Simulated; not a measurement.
# Bands by layer and vacuum level of the (210) face of CsCl-type SnSb (slab Sn6Sb5), part 3 of 3

Wanted: the bands by layer, the work function or ionisation potential, and valence spectra of the (210) face of CsCl-type SnSb (slab Sn6Sb5).

DFT, PBEsol, plane-wave PAW, default files, scalar-relativistic (the session's first sound run).

So far, work function, upper face (eV): step 3 (relaxing the atoms) 4.01; step 4 (layer-resolved bands, DOS and potential) 3.99.

**5. With spin–orbit coupling**

This step: DFT, PBEsol, plane-wave PAW, default files, with spin-orbit coupling.

Spin–orbit coupling splits and shifts levels of heavy atoms, so the bands are solved again with spinors.

Contents of input.yaml:

```yaml
crystal:
  lattice:
    - [3.502, 0.0, 0.0]
    - [0.0, 7.8307100572, 0.0]
    - [0.0, 0.0, 20.8307100572]
  atoms:
    - { symbol: Sn, position: [0.5, 0.0983711621, 0.7196295555] }
    - { symbol: Sb, position: [1.0, 0.7912642244, 0.671949304] }
    - { symbol: Sn, position: [0.5, 0.4676392791, 0.6304255495] }
    - { symbol: Sb, position: [1.0, 0.1300526824, 0.5987498423] }
    - { symbol: Sn, position: [0.5, 0.816878058, 0.537592142] }
    - { symbol: Sb, position: [1.0, 0.516878058, 0.5] }
    - { symbol: Sn, position: [0.5, 0.216878058, 0.462407858] }
    - { symbol: Sb, position: [1.0, 0.9037034336, 0.4012501577] }
    - { symbol: Sn, position: [0.5, 0.5661168369, 0.3695744505] }
    - { symbol: Sb, position: [1.0, 0.2424918916, 0.328050696] }
    - { symbol: Sn, position: [0.5, -0.0646150461, 0.2803704445] }
kpoints:
  mp_grid: { grid: [10, 6, 1] }
  band_path:
    path:
      - [0.5, 0.0, 0.0]
      - [0.0, 0.0, 0.0]
      - [0.0, 0.5, 0.0]
      - [0.5, 0.5, 0.0]
      - [0.5, 0.0, 0.0]
    npoints: 15
scf:
  occupations: { method: fermi_dirac, width: 0.05 }
  n_extra_bands: 38
hamiltonian:
  xc: pbesol
  pseudopotentials: { kind: paw_fr }
output:
  forces: true
  write_potential: true
  volumetric_format: []
  fatbands: true
magnetization:
  noncollinear: true
  spin_orbit: true
```

Launch:

```bash
$ dft run input.yaml --threads 4 --pin off --max-ram 14336MiB --backend cpu --events-out ev --progress --plain --runs-dir out
```

Numbers of over 12 decimals in the logs are rounded to 6 here.

Log:

```text
[...]
non-collinear run that drives no moment, with spin-orbit: no starting moment large enough to seed its density (crystal.atoms[].spin), no starting occupations that ask for one, no magnetisation constraint and no magnetic field, so the semilocal B_xc is pinned to zero
Crystal: 11 atoms, lattice volume = 571.244 Å³
Basis set: ecut = 420 eV, 11117 PW (Γ), exchange–correlation on 48×108×288 points (8 copies of the dense FFT grid, shifted against one another)
Bands: 197, of which v1, the nominal top of the filled ones, is band 159 counted from 1 (158 counted from 0)
Symmetry: 4 space group operations + 4 with time reversal
[...]
k-points: 24 of 60
Projection manifold: j_resolved (fully-relativistic pseudo-atomic orbitals)
[...]
SCF iter   1: F=—  HF=-67761.209606 eV  |F-HF|=—  |Δ(HF+E_count)|=         —  Δρ=8.55e-3  dr2=2.19e0  dr2_m=0.00e0 (ungated)  ethr=1.35e-3  |M|=0.00e0 ∫|m|=0.00e0 μB  |m|>n=0.0e0 m-floor=0.0e0 τ_xc=0.0e0  β_m=1.00  ⟨swp⟩=5.5  Hψ=29024  notcnv=0  defer=9
[...]
spin=Noncollinear: LDOS preconditioning applied to the charge; magnetization (m_x, m_y, m_z) channels mix plain (no charge-response kernel on spin).
SCF iter   2: F=—  HF=-67760.864145 eV  |F-HF|=—  |Δ(HF+E_count)|=   3.45e-1  Δρ=4.83e-3  dr2=1.32e-1  dr2_m=0.00e0 (ungated)  ethr=1.35e-3  |M|=0.00e0 ∫|m|=0.00e0 μB  |m|>n=0.0e0 m-floor=0.0e0 τ_xc=0.0e0  β_m=0.93  ⟨swp⟩=4.8  Hψ=11614  notcnv=0  defer=343
[...]
SCF iter   9: F=-67760.830131 eV  HF=-67760.830131 eV  |F-HF|=5.53e-10  |Δ(HF+E_count)|=   2.60e-8  Δρ=8.03e-7  dr2=4.35e-9  dr2_m=0.00e0 (ungated)  ethr=6.29e-11  |M|=0.00e0 ∫|m|=0.00e0 μB  |m|>n=0.0e0 m-floor=0.0e0 τ_xc=0.0e0  ⟨swp⟩=10.6  Hψ=30481  notcnv=0
SCF 1 converged in 9 iterations: F = -67760.830131 eV  dr2 = 4.35e-9
[...]
SCF converged after 9 iterations
Magnetization: |M| = 0.0000 μB,  M = (+0.0000, +0.0000, +0.0000) μB
Absolute magnetization: 0.0000 μB (∫|m|)
  site 0: m = (+0.0000, +0.0000, +0.0000) μB, |m| = 0.0000 μB  (R = 1.27 Å)
  site 1: m = (+0.0000, +0.0000, +0.0000) μB, |m| = 0.0000 μB  (R = 1.26 Å)
  site 2: m = (+0.0000, +0.0000, +0.0000) μB, |m| = 0.0000 μB  (R = 1.32 Å)
  site 3: m = (+0.0000, +0.0000, +0.0000) μB, |m| = 0.0000 μB  (R = 1.26 Å)
  site 4: m = (+0.0000, +0.0000, +0.0000) μB, |m| = 0.0000 μB  (R = 1.25 Å)
  site 5: m = (+0.0000, +0.0000, +0.0000) μB, |m| = 0.0000 μB  (R = 1.25 Å)
  site 6: m = (+0.0000, +0.0000, +0.0000) μB, |m| = 0.0000 μB  (R = 1.25 Å)
  site 7: m = (+0.0000, +0.0000, +0.0000) μB, |m| = 0.0000 μB  (R = 1.26 Å)
  site 8: m = (+0.0000, +0.0000, +0.0000) μB, |m| = 0.0000 μB  (R = 1.32 Å)
  site 9: m = (+0.0000, +0.0000, +0.0000) μB, |m| = 0.0000 μB  (R = 1.26 Å)
  site 10: m = (+0.0000, +0.0000, +0.0000) μB, |m| = 0.0000 μB  (R = 1.27 Å)
Free energy (F): -67760.830131 eV
[...]
Internal energy: -67760.780656 eV  (E = F + TS)
E sigma→0 (E₀):  -67760.805393 eV
Entropy (-TS):   -0.049475 eV (-4.498 meV/atom)
Fermi energy:    3.899435 eV
[...]
--- Forces (eV/Å), atoms counted from 1 ---
  atom   1  Sn    -0.00000000    -0.02485854    -0.10646099
  atom   2  Sb     0.00000000    -0.02506593     0.03361128
  atom   3  Sn     0.00000000    -0.01839716     0.03563120
  atom   4  Sb     0.00000000     0.11719850     0.08130837
  atom   5  Sn     0.00000000     0.28433283     0.25725669
  atom   6  Sb     0.00000000     0.00000000     0.00000000
  atom   7  Sn    -0.00000000    -0.28433283    -0.25725669
  atom   8  Sb    -0.00000000    -0.11719850    -0.08130837
  atom   9  Sn    -0.00000000     0.01839716    -0.03563120
  atom  10  Sb    -0.00000000     0.02506593    -0.03361128
  atom  11  Sn     0.00000000     0.02485854     0.10646099
  max |Σ_I F_I| component: 4.16e-17 eV/Å
--- Band table (eV; the first three rows and the last of 24) ---
  k-point 0: bands = [... 155 lower, 4.3467, 4.5039, 4.5039, 4.9718, 4.9718, 5.1355, 5.1355, 5.3802, ... 34 higher]
  k-point 1: bands = [... 155 lower, 4.4954, 4.5397, 4.5397, 5.0447, 5.0447, 5.1406, 5.1406, 5.3515, ... 34 higher]
  k-point 2: bands = [... 155 lower, 4.6236, 4.7450, 4.7450, 4.9731, 4.9731, 5.2861, 5.2861, 5.8102, ... 34 higher]
  k-point 23: bands = [... 155 lower, 2.1816, 2.3088, 2.3088, 2.9648, 2.9648, 3.0990, 3.0990, 3.2680, ... 34 higher]
```

Wall time 36 min (4 threads of Arm Neoverse V1, shared host); peak memory 9.1 GiB; 2.4 h of CPU time.

This step gave:

```
free energy               : -67760.8301 eV
energy at zero smearing   : -67760.8054 eV
smearing term TS          : 0.04947 eV
Fermi energy              : 3.899 eV
work function, upper face : 3.987 eV
work function, lower face : 3.987 eV
```

Electronic bands along the path, in eV, zero at the Fermi level; # counts the bands kept:

```tsv
point	#19	#20	#29	#30	#31	#32	#33	#34
X	-1.85	-1.85	-0.21	-0.21	-0.11	-0.11	0.61	0.61
0.53 of the way	-1.28	-1.28	0.03	0.03	0.15	0.15	0.57	0.57
Γ	-0.22	-0.22	1.24	1.24	1.48	1.48	1.82	1.82
0.53 of the way	0.10	0.10	1.24	1.24	1.61	1.61	1.95	1.95
Y	0.41	0.41	1.26	1.26	1.80	1.80	1.92	1.92
0.53 of the way	-1.66	-1.66	0.53	0.53	0.77	0.77	0.86	0.86
S	-1.98	-1.98	-0.80	-0.80	-0.63	-0.63	-0.47	-0.47
0.47 of the way	-1.76	-1.76	-0.29	-0.29	-0.19	-0.19	0.22	0.22
X	-1.85	-1.85	-0.21	-0.21	-0.11	-0.11	0.61	0.61
```

Side by side:

```tsv
quantity	this run	base run	difference
work function, upper face (eV)	3.9873	3.9921	-0.00480
work function, lower face (eV)	3.9873	3.9921	-0.00480
```

Of the bands kept, 16 cross the Fermi level on this path (spinor bands, one electron each).

**6. Before relaxation**

This step: DFT, PBEsol, plane-wave PAW, default files, scalar-relativistic.

The unrelaxed cell shows how much of the result comes from relaxation.

Contents of input.yaml:

```yaml
crystal:
  lattice:
    - [3.502, 0.0, 0.0]
    - [0.0, 7.8307100572, 0.0]
    - [0.0, 0.0, 20.8307100572]
  atoms:
    - { symbol: Sn, position: [0.5, 0.016878058, 0.687960709] }
    - { symbol: Sb, position: [1.0, 0.716878058, 0.650368567] }
    - { symbol: Sn, position: [0.5, 0.416878058, 0.612776425] }
    - { symbol: Sb, position: [1.0, 0.116878058, 0.575184284] }
    - { symbol: Sn, position: [0.5, 0.816878058, 0.537592142] }
    - { symbol: Sb, position: [1.0, 0.516878058, 0.5] }
    - { symbol: Sn, position: [0.5, 0.216878058, 0.462407858] }
    - { symbol: Sb, position: [1.0, 0.916878058, 0.424815716] }
    - { symbol: Sn, position: [0.5, 0.616878058, 0.387223575] }
    - { symbol: Sb, position: [1.0, 0.316878058, 0.349631433] }
    - { symbol: Sn, position: [0.5, 0.016878058, 0.312039291] }
kpoints:
  mp_grid: { grid: [10, 6, 1] }
scf:
  occupations: { method: fermi_dirac, width: 0.05 }
  n_extra_bands: 17
hamiltonian:
  xc: pbesol
  pseudopotentials: { kind: paw }
output:
  forces: true
  write_potential: true
  volumetric_format: []
  dos:
    projected: true
    de: 0.05
    e_range: [-30, 12]
    method: { smearing: { sigma: 0.15, scheme: gaussian } }
  eigenstates:
    kpoints:
      - [0.5, 0.0, 0.0]
      - [0.45833333, 0.0, 0.0]
      - [0.41666667, 0.0, 0.0]
      - [0.375, 0.0, 0.0]
      - [0.33333333, 0.0, 0.0]
      - [0.29166667, 0.0, 0.0]
      # [... 28 more points ...]
      - [0.5, 0.16666667, 0.0]
      - [0.5, 0.08333333, 0.0]
    e_range: [-8.0, 4.0]
    unfold:
      supercell_matrix: [[1, 0, 0], [0, 1, 0], [0, 0, 1]]
      layers:
        axis: 3
        edges: [0.120015, 0.434214, 0.434314, 0.565685, 0.565785, 0.879984]
```

Log:

```text
[...]
Crystal: 11 atoms, lattice volume = 571.244 Å³
Basis set: ecut = 420 eV, 11117 PW (Γ), exchange–correlation on 48×108×288 points (8 copies of the dense FFT grid, shifted against one another)
Bands: 97, of which v1, the nominal top of the filled ones, is band 80 counted from 1 (79 counted from 0)
Symmetry: 4 space group operations
[...]
k-points: 24 of 60
[...]
SCF iter   1: F=—  HF=-67735.134291 eV  |F-HF|=—  |Δ(HF+E_count)|=         —  Δρ=2.36e-3  dr2=9.41e-2  ethr=1.77e-3  ⟨swp⟩=9.4  Hψ=10981  notcnv=0  defer=29
[...]
SCF iter   8: F=-67735.110132 eV  HF=-67735.110132 eV  |F-HF|=6.52e-9  |Δ(HF+E_count)|=   1.37e-9  Δρ=1.12e-6  dr2=7.68e-9  ethr=6.29e-11  ⟨swp⟩=22.4  Hψ=20312  notcnv=0
SCF 1 converged in 8 iterations: F = -67735.110132 eV  dr2 = 7.68e-9
[...]
SCF converged after 8 iterations
Free energy (F): -67735.110132 eV
[...]
Internal energy: -67735.052081 eV  (E = F + TS)
E sigma→0 (E₀):  -67735.081106 eV
Entropy (-TS):   -0.058051 eV (-5.277 meV/atom)
Fermi energy:    3.782020 eV
[...]
--- Forces (eV/Å), atoms counted from 1 ---
  atom   1  Sn     0.00000000     0.38378559     0.58139375
  atom   2  Sb     0.00000000    -0.02744934     0.85539447
  atom   3  Sn     0.00000000    -0.02249881     0.81169649
  atom   4  Sb     0.00000000    -0.08200264     1.00931332
  atom   5  Sn     0.00000000    -0.19932536     0.46744234
  atom   6  Sb     0.00000000     0.00000000     0.00000000
  atom   7  Sn    -0.00000000     0.19932536    -0.46744234
  atom   8  Sb    -0.00000000     0.08200264    -1.00931332
  atom   9  Sn    -0.00000000     0.02249881    -0.81169649
  atom  10  Sb    -0.00000000     0.02744934    -0.85539447
  atom  11  Sn    -0.00000000    -0.38378559    -0.58139375
  max |Σ_I F_I| component: 1.11e-16 eV/Å
--- Band table (eV; the first three rows and the last of 24) ---
  k-point 0: bands = [... 76 lower, 3.9430, 4.1315, 4.8295, 4.9705, 5.2660, 5.4134, 5.4797, 6.2134, ... 13 higher]
  k-point 1: bands = [... 76 lower, 3.8701, 4.0059, 4.4435, 5.2717, 5.3539, 5.4415, 5.6327, 5.6486, ... 13 higher]
  k-point 2: bands = [... 76 lower, 4.0329, 4.2185, 4.5906, 4.9792, 5.0226, 5.3889, 5.8681, 5.9696, ... 13 higher]
  k-point 23: bands = [... 76 lower, 1.6647, 1.7035, 2.0848, 2.6147, 3.1762, 3.3857, 3.8408, 4.1048, ... 13 higher]
```

Wall time 64 s (4 threads); peak memory 2.3 GiB; 4.2 min of CPU time.

Numbers from this step:

```
free energy                                    : -67735.1101 eV
energy at zero smearing                        : -67735.0811 eV
smearing term TS                               : 0.05805 eV
Fermi energy                                   : 3.782 eV
share of occupied states in no projected shell : 0.0041 of the occupied states in the window
DOS at the Fermi level                         : 7.091 states/eV/cell
work function, upper face                      : 4.155 eV
work function, lower face                      : 4.155 eV
```

A(k,E), total over k along the path and E. Zero: Fermi level.

Values in eV⁻¹, 12 rows by 16 columns, each cell a mean:
```
3.8 4.7 2.9 2.1 3.7 3.5 3.0 3.2 3.4 4.6 3.5 3.5 3.2 1.9 3.4 3.7
4.0 3.3 3.3 3.4 3.0 3.1 3.4 2.9 2.8 3.2 2.5 2.0 3.2 4.2 3.3 4.3
4.5 3.5 2.4 2.1 2.6 4.3 3.2 3.7 3.1 3.0 3.7 2.7 2.3 3.1 2.9 4.0
3.4 3.2 2.5 2.5 3.0 2.2 3.5 3.6 3.2 2.0 2.5 4.0 3.4 2.4 3.2 3.5
3.3 2.9 3.3 3.8 3.1 2.4 2.5 1.9 2.2 2.4 2.7 2.9 2.6 2.4 3.5 3.8
2.0 2.4 3.7 4.1 4.0 3.7 3.0 2.6 2.6 2.5 3.3 3.2 3.2 3.3 2.9 1.6
1.4 2.6 2.8 3.3 2.4 1.9 1.1 1.4 2.0 3.1 1.7 2.3 3.1 3.3 2.0 1.8
2.0 2.4 3.7 2.5 1.0 1.1 1.3 1.1 1.1 1.7 2.3 2.2 3.2 3.4 2.9 1.6
3.7 3.1 1.8 0.9 2.3 2.5 2.3 1.3 1.1 1.2 3.1 3.8 3.3 2.9 2.5 3.6
2.2 1.3 0.2 0.9 0.1 0.1 0.7 1.6 1.2 1.5 0.9 1.1 1.8 2.1 2.9 2.4
2.4 2.3 2.0 1.1 1.0 1.0 1.0 1.4 2.0 1.9 3.1 2.3 1.1 1.1 1.8 2.6
1.9 2.7 2.5 1.7 1.1 1.0 1.4 2.1 2.6 2.6 1.6 2.5 2.1 1.4 0.8 1.4
```
Columns: k along the path (Å⁻¹) from 0 to 2.60 (not evenly spaced); rows upwards: E (eV) from -7.7 to 3.60.

Peaks of A(k,E) at the labelled points: for each region the eleven nearest the zero at most, each over 6 % of that point's highest, and the highest may be left out; weight and spread sum the levels within three half widths or 0.3 eV, so near peaks share levels. Peaks of the spectral function, the first 40 of 132 rows:

```tsv
point	weight on	E (eV)	A (1/eV)	weight near the peak	rms spread of levels (eV)
X	total	-1.54	4.255	1	0
X	total	-1.06	4.459	1	0
X	total	-0.66	4.876	2	0.145
X	total	-0.36	8.486	2	0.01
X	total	0.02	4.718	1	0
X	total	0.54	8.425	2	0.002
X	total	1.02	7.787	3	0.098
X	total	1.2	5.81	3	0.098
X	total	1.54	5.053	2	0.14
X	total	1.82	5.632	3	0.193
X	total	2.14	8.944	3	0.071
X	top	-1.54	1.685	0.4	0
X	top	-1.06	1.467	0.323	0
X	top	-0.66	1.859	0.747	0.145
X	top	-0.36	3.097	0.732	0.01
X	top	0.02	1.517	0.317	0
X	top	0.54	2.526	0.594	0.002
X	top	1	2.344	0.861	0.098
X	top	1.2	1.614	0.861	0.098
X	top	1.54	1.939	0.813	0.14
X	top	1.82	2.303	1.218	0.191
X	top	2.02	2.778	1.598	0.14
X	middle	-1.54	0.883	0.2	0
X	middle	-1.06	1.524	0.353	0
X	middle	-0.66	1.156	0.506	0.144
X	middle	-0.36	2.287	0.534	0.01
X	middle	0.02	1.68	0.364	0
X	middle	0.52	3.38	0.812	0.002
X	middle	1.04	3.214	1.277	0.095
X	middle	1.2	2.578	1.277	0.095
X	middle	1.52	1.176	0.373	0.139
X	middle	1.82	1.021	0.563	0.201
X	middle	2.14	2.007	0.644	0.068
Γ	total	-1.9	4.527	1	0
Γ	total	-1.54	8.495	2	0.001
Γ	total	-1.2	4.849	2	0.142
Γ	total	-0.92	4.621	2	0.142
Γ	total	-0.46	4.335	1	0
Γ	total	0.16	4.837	2	0.094
Γ	total	0.34	4.847	2	0.094
```

The DOS has structure finer than the step of the table below, so its rows give means over 1 eV, whole bins alone (the curve runs from -30.0 to 3.52 eV). Peaks (eV: height): total -29.1: 155, -21.5: 167; Sb 5p -2.7: 2.91, -1.5: 3.33, 0.1: 3.29, 0.7: 2.90; Sn 5p 0.1: 3.27, 0.9: 3.37, 2.4: 4.20, 3.3: 4.56; Sn 5s -8.0: 1.81, -7.1: 2.66, -6.4: 2.48, -4.4: 0.934; Sb 5s -10.8: 1.63, -10.3: 1.55, -9.8: 1.78, -9.4: 1.60.

The DOS by E, zero at the Fermi level; means over each step; values in states/eV/cell:

```tsv
E (eV)	total	Sb 5p	Sn 5p	Sn 5s	Sb 5s	Sn 4d	Sb 4d
-29	49.9	0.00616	0.0390	0.0109	6.3e-4	0.00801	49.9
-28	0	0	0	0	0	0	0
-27	0	0	0	0	0	0	0
-26	0	0	0	0	0	0	0
-25	0	0	0	0	0	0	0
-24	0	0	0	0	0	0	0
-23	0	0	0	0	0	0	0
-22	31.6	0.0504	0.0125	0.00214	0.0207	31.5	0.00514
-21	28.4	0.0304	0.00986	0.00173	0.00963	28.3	0.00351
-20	0	0	0	0	0	0	0
-19	0	0	0	0	0	0	0
-18	0	0	0	0	0	0	0
-17	0	0	0	0	0	0	0
-16	0	0	0	0	0	0	0
-15	0	0	0	0	0	0	0
-14	0.0823	0.00397	0.00844	0.0310	0.0387	0	0
-13	1.03	0.0971	0.189	0.306	0.432	5.8e-4	0
-12	2.01	0.232	0.516	0.417	0.833	0.00286	5.8e-4
-11	2.55	0.274	0.713	0.337	1.21	0.00659	0.00117
-10	2.48	0.267	0.537	0.238	1.41	0.0107	0.00111
-9	2.99	0.656	0.319	0.753	1.24	0.0118	0.00137
-8	3.10	0.772	0.327	1.28	0.689	0.00741	0.00288
-7	4.48	0.902	0.471	2.32	0.745	0.00835	0.00518
-6	2.77	0.518	0.350	1.37	0.509	0.00387	0.00251
-5	3.15	1.28	1.05	0.551	0.235	0.00552	0.00223
-4	5.01	2.21	1.73	0.685	0.307	0.0117	0.00416
-3	5.07	2.26	1.72	0.669	0.315	0.0121	0.00409
-2	4.95	2.20	1.78	0.567	0.287	0.00977	0.00410
-1	6.44	2.72	2.65	0.608	0.277	0.0119	0.00541
0	5.99	2.55	2.57	0.441	0.213	0.0102	0.00530
1	5.82	2.23	2.76	0.336	0.208	0.00836	0.00460
2	6.41	1.86	3.51	0.291	0.268	0.00618	0.00423
3	7.07	1.99	3.77	0.245	0.241	0.00520	0.00341
```

Simulated valence spectra by photon energy, shown to 13 eV, since a deeper line would dwarf them at some energies; the 100 % can be that line's tail at the edge; this run's widths, added to any smearing of the DOS itself: Gaussian 0.15 eV, Lorentzian 0.2 eV plus 0.05 an eV of depth. Table of intensity by binding energy, zero at the Fermi level; values in % of the maximum within 13 eV:

```tsv
binding energy (eV)	21.2 eV	60 eV	1486.7 eV	8047.8 eV
-1	3.25	18.3	8.22	4.23
0	51.0	33.6	51.7	43.8
1	99.5	50.6	99.8	89.7
2	73.7	45.9	79.7	72.6
3	68.9	47.8	77.7	70.9
4	68.4	50.5	79.6	72.8
5	38.8	44.6	55.2	50.9
6	20.1	49.8	61.3	67.7
7	26.7	62.0	86.3	99.3
8	22.9	61.9	71.9	78.5
9	19.0	67.1	69.3	74.0
10	14.4	72.3	64.0	65.4
11	10.7	79.6	62.4	59.8
12	-	88.3	55.6	47.6
```

Maxima picked by a test of local sharpness, so broad peaks and shoulders can be missing; peaks within 0.45 eV of a curve's cut are left out. Valence peaks, by row:

```tsv
photon energy (eV)	binding energy (eV)	height (% of the maximum within 13 eV)	main shell	its share (%)
21.2	7.15	27.3	Sb 5p	71.98
21.2	3.5	75.81	Sb 5p	65.74
21.2	2.65	78.97	Sb 5p	65.64
21.2	1.4	97.73	Sb 5p	62.94
21.2	0.95	100	Sb 5p	59.44
60	29.1	9111	Sb 4d	99.01
60	21.5	12219	Sn 4d	99.09
60	7.25	63.05	Sn 4d	45.52
60	4.4	51.61	Sn 4d	41.76
60	3.55	51.5	Sn 4d	40.59
60	2.65	50.19	Sn 4d	38.2
60	1.4	51.08	Sn 4d	34.22
1487	29.1	2591	Sb 4d	99.02
1487	21.5	3390	Sn 4d	99.03
1487	10.75	63.31	Sb 5s	41.81
1487	8.15	72.27	Sn 5s	32.51
1487	7.1	87.06	Sn 5s	44.73
1487	5.45	52.68	Sn 5s	28.36
1487	4.35	81.13	Sb 5p	37.91
1487	3.5	85.4	Sb 5p	41.19
1487	2.65	88.12	Sb 5p	41.39
1487	1.4	99.48	Sb 5p	43.45
1487	1	100	Sb 5p	41.94
8048	29.1	478.8	Sb 4d	98.98
8048	21.5	596.1	Sn 4d	98.75
8048	8.1	78.79	Sn 5s	44.89
8048	7.1	100	Sn 5s	57.12
8048	4.4	75.46	Sb 5p	33.95
8048	3.5	78.18	Sb 5p	37.68
8048	2.65	81.62	Sb 5p	37.38
8048	1.4	90.2	Sb 5p	40.08
8048	1	89.88	Sb 5p	39.06
```

The planar mean, electrostatic potential oscillates, so the rows of the table below give means over windows of 1.59 Å about each position, cut where the curve ends. Its maxima inside the range that stand out by 2 % of the span (Å: eV): 8.1: -4.22, 9.7: -4.30, 11.1: -4.30, 12.7: -4.22. Its minima: 7.4: -6.14, 8.8: -6.51, 10.4: -6.52, 12.0: -6.51, 13.5: -6.14.

From the Fermi level. Table of planar mean, electrostatic potential by z; means over each step:

```tsv
z (Å)	planar mean, electrostatic potential (eV)
0.80	4.15
2.39	4.15
3.98	4.09
5.57	1.86
7.16	-4.33
8.75	-5.32
10.34	-5.34
11.93	-5.33
13.52	-4.66
15.11	1.38
16.70	4.05
18.29	4.15
19.88	4.15
```

Spectra as before, but with a recipe of its own (widths, and in some runs the light), which changes peak heights and what is resolved: Gaussian 0.15 eV, Lorentzian 0.2 eV plus 0.05 times the binding energy, unpolarised light, analyser at 54.7°, emission 30° from the normal, Fermi edge at 77 K; some photon energies differ too.

Side by side:

```tsv
quantity	this run	base run	difference
work function, upper face (eV)	4.1549	3.9921	0.163
work function, lower face (eV)	4.1549	3.9921	0.163
DOS at the Fermi level (states/eV/cell)	7.0912	6.708	0.383
```

One result that differs is the work function, upper face, 4.15 eV against 3.99 eV.

**7. Outcome**

```yaml
work_function: 3.99 eV
```

The Fermi level of the (210) face of CsCl-type SnSb (slab Sn6Sb5) lies 3.99 eV below the vacuum. No level with weight over 0.3 between −3.0 and 3.0 eV at the labelled points has over 36 % of its weight in the top region and under 6 % in the middle, the test used here for a surface state; levels near these limits can still be surface states of a thicker slab. At 21.2 eV the valence spectrum has its highest listed peaks within 10.8 eV at 0.8 eV (Sb 5p), 1.9 eV (Sb 5p) and 2.9 eV (Sb 5p). At 1486.7 eV the valence spectrum has its highest listed peaks within 13 eV at 0.8 eV (mixed, Sb 5p leading), 1.9 eV (mixed, Sb 5p leading), 2.9 eV (mixed, Sb 5p leading), 6.8 eV (Sn 5s) and 9.8 eV (Sb 5s), and the deeper Sn 4d line at 21.6 eV is higher still (without the spin–orbit splitting that a measurement shows). The shell named is the one with most of the intensity, cross sections included, not always the one with most states there. With spin-orbit coupling on, the work function stays within 0.02 eV. With the starting positions, the work function moves from 3.99 to 4.15 eV. Semilocal functionals put filled localised shells such as Sn 4d too near the top of the filled states. Small or evenly spaced maxima in the DOS and spectra can be ripples of the k-mesh or the slab's few quantum-well levels. The slab's own atoms span 9.2 Å, so bulk bands appear as a few quantum-well levels, and states of the two faces can mix.

[Logs are printed without paths, hosts, clocks, repeated set-up lines and the standing remarks that a program may print on its own settings, such as how far it seeks lower states.]

[Hosts, paths, dates, database ids (printed as entryN), source tags and the programs' standing remarks are cut or masked in the printed files.]

[Maps of the electrostatic potential energy from the program leave out the sawtooth potential of an applied field or a dipole correction, so their vacuum need not be flat; work functions include it.]
